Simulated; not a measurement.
**HfCl (model structure) sheet: optical absorption**

A sheet has no bulk dielectric constant, so the results for HfCl (model structure) are given per area. The cell was made here by substitution or stacking, whether or not such a phase is known.

Main program and level: unnamed code; DFT, PBE, plane-wave PAW, default files, scalar-relativistic, independent-particle optical response without local fields.

Report form: the programs' logs are mostly left out.

**1. The starting structure**

The cell holds 4 atoms: 2 Hf and 2 Cl. Cell: a = 3.410 Å, b = 3.410 Å, c = 37.578 Å, α = 90.0°, β = 90.0°, γ = 60.0°. All Zr replaced by Hf in a single layer of ZrCl. Vacuum lies along c. The height across the vacuum is the one that the program set for its solve, not the one typed.

**2. Relaxation**

Spectra hang on bond lengths, so the cell is first brought to its minimum.

This step: DFT, PBE, plane-wave PAW, default files, scalar-relativistic, relaxation.

Input file input.yaml:

```yaml
crystal:
  lattice:
    - [3.41, 0.0, 0.0]
    - [1.705, 2.95314663, 0.0]
    - [0.0, 0.0, 22.888944]
  atoms:
    - { symbol: Hf, position: [0.33333333, 0.33333333, 0.54550307] }
    - { symbol: Hf, position: [0.66666667, 0.66666667, 0.45449693] }
    - { symbol: Cl, position: [0.0, 0.0, 0.34951372] }
    - { symbol: Cl, position: [0.0, 0.0, 0.65048628] }
  periodic: [true, true, false]
kpoints:
  mp_grid: { grid: [9, 9, 1] }
scf:
  occupations: { method: fermi_dirac, width: 0.05 }
hamiltonian:
  xc: pbe
  pseudopotentials: { kind: paw }
output:
  forces: true
  stress: true
relax:
  f_tol: 0.02
  max_steps: 50
  cell: {}
```

On the command line:

```
$ dft run input.yaml --threads 4 --pin off --max-ram 8192MiB --backend cpu --events-out ev --progress --plain --runs-dir out
```

Wall time 16 s (4 threads of Intel Xeon Platinum 8559C (Emerald Rapids), shared host); peak memory 0.85 GiB.

With the open boundary the program solves in a cell lengthened to 37.6 Å along the normal; volumes below are of that cell.

Relaxation path:

```tsv
step	energy less that of the first step (eV)	largest force component (eV/Å)	volume (Å³)
1	0.0000	5.1527	378.42
2	-1.6335	1.9920	377.80
3	-2.2564	0.9561	374.37
4	-2.4591	0.8917	369.43
5	-2.5097	0.0823	371.14
6	-2.5119	0.0350	372.16
7	-2.5136	0.0002	374.17
8	-2.5138	0.0013	375.54
9*	-2.5137	0.0013	375.54
```

Relaxation steps marked * repeat the geometry before them on a plane-wave basis chosen anew for their cell, so energy and pressure can jump there.

The run keeps the 12 symmetry operations that it works with, so distortions that break them were not tested.

```tsv
cell as run	before	after	change
a (Å)	3.410	3.397	-0.4 %
b (Å)	3.410	3.397	-0.4 %
```

The atoms that moved most (Å, along periodic axes as changes of fractional coordinates times the final cell, across vacuum about the mean position):

```tsv
atom	dx	dy	dz	length
Cl4	0.000	0.000	-0.544	0.544
Cl3	0.000	0.000	0.544	0.544
Hf2	0.000	0.000	-0.105	0.105
Hf1	0.000	0.000	0.105	0.105
```

Final coordinates:

```xyz
4
Lattice="3.3970 0.0000 0.0000 1.6985 2.9419 0.0000 0.0000 0.0000 37.5779" Properties=species:S:1:pos:R:3
Hf    1.6985    0.9806   12.5907
Hf    3.3970    1.9613   10.2982
Cl    0.0000    0.0000    8.5443
Cl    0.0000    0.0000   14.3447
```

The relaxation ends with a largest force component of 0.0013 eV/Å.

**3. Ground state and bands**

First the ground state: is it a metal or has it a gap?

This step: DFT, PBE, plane-wave PAW, default files, scalar-relativistic, ground state.

The cell differs from the one that the last finished run ended in (c 37.578 → 20.800 Å).

Input file input.yaml:

```yaml
crystal:
  lattice:
    - [3.3970085446, 0.0, 0.0]
    - [1.6985042723, 2.9418956965, 0.0]
    - [0.0, 0.0, 20.8]
  atoms:
    - { symbol: Hf, position: [0.3333333333, 0.3333333333, 0.5551083204] }
    - { symbol: Hf, position: [0.6666666667, 0.6666666667, 0.4448916796] }
    - { symbol: Cl, position: [0.0, 0.0, 0.3605679194] }
    - { symbol: Cl, position: [0.0, 0.0, 0.6394320806] }
kpoints:
  mp_grid: { grid: [9, 9, 1] }
  band_path:
    path:
      - [0.0, 0.0, 0.0]
      - [0.0, -0.5, 0.0]
      - [0.33333333, -0.33333333, 0.0]
      - [0.0, 0.0, 0.0]
    npoints: 20
scf:
  occupations: { method: fermi_dirac, width: 0.05 }
  n_extra_bands: 8
hamiltonian:
  xc: pbe
  pseudopotentials: { kind: paw }
output:
  forces: true
  stress: true
  populations: true
  write_bands: true
```

The job ended after 2.3 s (4 threads; peak memory 0.72 GiB).

Read-outs, printed or worked out from the files:

| Item | Value |
| --- | --- |
| free energy | -33606.7252 eV |
| Fermi energy | 3.855 eV |
| electrons | 66 |
| symmetry operations | 12 |
| gap on the path | 0 eV |

There are states at the Fermi level within the smearing, so the occupations stay smeared and the carriers get a Drude term.

Electronic bands along the path, in eV, zero at the Fermi level; # counts the bands kept:

```tsv
point	#6	#7	#8	#9	#10	#11	#12	#13
Γ	-4.81	-3.64	-2.21	0.24	0.24	0.83	0.87	0.87
halfway	-5.12	-3.18	-1.96	-1.05	0.58	0.70	1.39	1.85
M	-5.40	-2.61	-1.95	-1.63	0.04	1.00	3.35	3.63
halfway	-5.99	-2.39	-1.80	-1.60	0.68	0.88	2.65	2.79
K	-6.11	-2.21	-1.57	-1.57	1.14	1.14	2.30	2.67
halfway	-5.42	-3.03	-1.85	-1.28	0.69	1.15	1.18	1.39
Γ	-4.81	-3.64	-2.21	0.24	0.24	0.83	0.87	0.87
```

**4. Spectrum**

The spectrum is a sum over vertical transitions between filled and empty bands at the fixed density, so many empty bands are needed.

This step: DFT, PBE, plane-wave PAW, default files, scalar-relativistic, independent-particle optical response without local fields.

input.yaml, the sections that differ from step 3:

```yaml
kpoints:
  mp_grid: { grid: [12, 12, 1] }
scf:
  occupations: { method: fermi_dirac, width: 0.05 }
output:
  optics:
    e_range: [0, 12]
    de: 0.05
    sigma: 0.05
    drude_damping: 0.03
    nscf_kmesh: { grid: [21, 21, 1] }
    bands: { spectra_wanted_up_to: 12 }
# crystal, hamiltonian: as in step 3
```

It took 45 s on 4 threads; peak memory 1.6 GiB; 2.9 min of CPU time.

This step gave:

- strongest absorbance peak: 6.743 eV
- peak absorbance: 23.53 %
- bands summed: 80
- spectra valid up to: 17.54 eV
- program's estimate of the k-sum error in Im epsilon: 0.14 %
- electrons in the f-sum: 32.94

The absorbance of the free sheet, E ∥ x or y has structure finer than the step of the table below, so its rows give means over 0.5 eV, whole bins alone (the curve runs from 0.3 to 12 eV). Peaks (eV: height): 3.20: 21.4, 5.70: 17.4, 6.45: 20.2, 6.75: 23.5, 7.25: 23.2, 9.50: 17.3, 11.10: 18.7.

Table of absorbance of the free sheet, E ∥ x or y by photon energy; means over each step:

```tsv
photon energy (eV)	absorbance of the free sheet, E ∥ x or y (%)
1.0	3.48
1.5	3.91
2.0	5.21
2.5	10.9
3.0	14.5
3.5	13.2
4.0	6.01
4.5	4.55
5.0	5.77
5.5	12.1
6.0	14.0
6.5	16.7
7.0	18.8
7.5	12.4
8.0	10.5
8.5	11.4
9.0	10.1
9.5	14.6
10.0	13.2
10.5	13.6
11.0	15.3
11.5	15.4
```

The Im polarisability per area, E ∥ x or y has structure finer than the step of the table below, so its rows give means over 0.25 eV, whole bins alone (the curve runs from 0.3 to 12 eV). Peaks (eV: height): 2.400: 9.08, 2.550: 9.53, 2.750: 9.41, 3.200: 13.6, 6.450: 6.28, 6.750: 7.32, 7.250: 6.71.

Table of Im polarisability per area, E ∥ x or y by photon energy; means over each step:

```tsv
photon energy (eV)	Im polarisability per area, E ∥ x or y (Å)
0.50	10.2
0.75	7.40
1.00	5.70
1.25	4.65
1.50	4.16
1.75	4.30
2.00	4.30
2.25	5.22
2.50	8.34
2.75	8.44
3.00	7.77
3.25	10.8
3.50	6.75
3.75	4.16
4.00	2.33
4.25	1.81
4.50	1.62
4.75	1.76
5.00	1.94
5.25	2.03
5.50	4.18
5.75	5.42
6.00	4.04
6.25	4.13
6.50	4.84
6.75	5.89
7.00	4.83
7.25	5.55
7.50	2.41
7.75	2.34
8.00	2.38
8.25	2.06
8.50	2.38
8.75	2.43
9.00	1.89
9.25	1.94
9.50	3.15
9.75	2.96
10.00	2.30
10.25	2.20
10.50	2.46
10.75	2.33
11.00	2.69
11.25	2.58
11.50	2.55
11.75	2.26
```

Table of Re polarisability per area, E ∥ x or y by photon energy:

photon energy (eV), Re polarisability per area, E ∥ x or y (Å) and a bar from the least value:
```
     0.50       3.70 ##################
     0.75       4.18 ####################
     1.00       4.32 ####################
     1.25       4.74 #####################
     1.50       5.27 #######################
     1.75       5.61 ########################
     2.00       6.01 #########################
     2.25       7.62 ##############################
     2.50       6.66 ###########################
     2.75       4.51 #####################
     3.00       2.02 #############
     3.25      -0.71 #####
     3.50      -2.26 #
     3.75      -2.28 #
     4.00      -1.14 ####
     4.25      -0.10 #######
     4.50       0.81 ##########
     4.75       1.59 ############
     5.00       2.38 ##############
     5.25       2.87 ################
     5.50       4.74 #####################
     5.75       1.37 ###########
     6.00       1.19 ###########
     6.25       1.36 ###########
     6.50      -0.05 #######
     6.75       0.19 ########
     7.00      -0.41 ######
     7.25      -1.02 ####
     7.50      -2.47 
     7.75      -0.61 ######
     8.00      -0.86 #####
     8.25      -0.22 #######
     8.50      -0.11 #######
     8.75      -0.53 ######
     9.00      -0.25 #######
     9.25       0.43 #########
     9.50       0.12 ########
     9.75      -0.53 ######
    10.00      -0.70 #####
    10.25      -0.32 ######
    10.50      -0.35 ######
    10.75      -0.38 ######
    11.00      -0.33 ######
    11.25      -0.96 ####
    11.50      -0.82 #####
    11.75      -1.45 ###
    12.00      -1.04 ####
```

**5. Summary of results**

```json
{"gap on the path": "0 eV", "strongest absorbance peak": "6.74 eV", "peak absorbance": "23.5 %"}
```

What this shows: At this level (PBE, independent particles) the HfCl sheet is metallic or nearly so and absorbs 6.2 % of green light at normal incidence. In the base run the highest peak of the absorbance, the carriers’ rise at the lowest energies apart, is 23.5 % of normally incident light, at 6.74 eV (E ∥ x, up to 12 eV). The carriers' damping of 0.03 eV is typed, not computed; it shapes the response at the lowest energies. The run has no spin polarisation; magnetic order or correlation, untested here, could change the spectrum. Spin-orbit coupling is left out although heavy atoms are present. In the base run the cell is 20.8 Å high, and the in-plane polarisability is (ε − 1) times that height over 4π; a run in another cell uses its own height. Bands touch or overlap by little at this level, so the carriers are few and their weight hangs on smearing, mesh and functional. The Fermi-Dirac width of 0.05 eV acts as an electron temperature of 580 K in the carriers' term.

[Logs are printed without paths, hosts, clocks, repeated set-up lines and the standing remarks that a program may print on its own settings, such as how far it seeks lower states.]

[Hosts, paths, dates, database ids (printed as entryN), source tags and the programs' standing remarks are cut or masked in the printed files.]
